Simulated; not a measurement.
In doubt: masses and optical values from hybrid runs of this build are listed as unsure, which bears on the screening that GW takes from such a start.

SnS2 (P6_3mc), computed twice by G0W0.

Symmetry: P6_3mc, No. 186, hexagonal system. Conventional cell: a = 3.633 Å, b = 3.633 Å, c = 11.430 Å, α = 90.00°, β = 90.00°, γ = 120.00°. Nearest to Sn lie 6 S at 2.56 Å. Nearest to S lie 3 Sn at 2.56 Å. Nearest to S lie 3 Sn at 2.56 Å. Farther neighbours and most contacts between anions are not listed.

```xyz
6
Lattice="3.6330 0.0000 0.0000 -1.8165 3.1462 0.0000 0.0000 0.0000 11.4302" Properties=species:S:1:pos:R:3 pbc="T T T"
Sn    0.0000    2.0975    7.1450
Sn    1.8165    1.0487    1.4300
S     1.8165    1.0487    8.6096
S     0.0000    2.0975    2.8945
S     0.0000    0.0000   -0.0382
S     0.0000    0.0000    5.6769
```

The structure was relaxed with LDA. This is not the form that SnS2 usually takes at ambient conditions. The runs that relaxed it are not among those shown. PAW set soft_2, made with PBE.

The first (start HSE06, 6×6×2 mesh, 389 empty bands, screening to 120 eV; 1 × NVIDIA H100 80GB HBM3 (shared by 6 runs) with 3 threads of AMD EPYC 7R13 (Zen 3), shared host) gave, on its mesh: starting gap 1.90 eV, G0W0 gap 2.21 eV, RPA ε∞ (mean) 6.11, 57 s.

The second gave: starting gap 2.59 eV, G0W0 gap 2.39 eV, RPA ε∞ (mean) 5.52, 64 s.

**Question.** What was changed in the input? Choose among start, files, mesh, bands and cutoff, frequency model or another key.

Changed: start from HSE06 to PBE0. A jump of this size in the start, with ε∞ moving the other way, marks another functional. Other changes could give like numbers; this is the one that was made.

Limits: not at the basis limit; no spin-orbit coupling.

[Paths, hosts, dates, memory and timing lines, banners, echoed tables and standing remarks are left out of the program output.]

[Logs are printed without paths, hosts, clocks, repeated set-up lines and the standing remarks that a program may print on its own settings, such as how far it seeks lower states.]

[Runs of the session that timed out or met a known fault of the program may be left out.]

[Cells called generated may have been cut or substituted from an entry of the Crystallography Open Database or the Materials Project.]

[Hosts, paths, dates, database ids (printed as entryN), source tags and the programs' standing remarks are cut or masked in the printed files.]
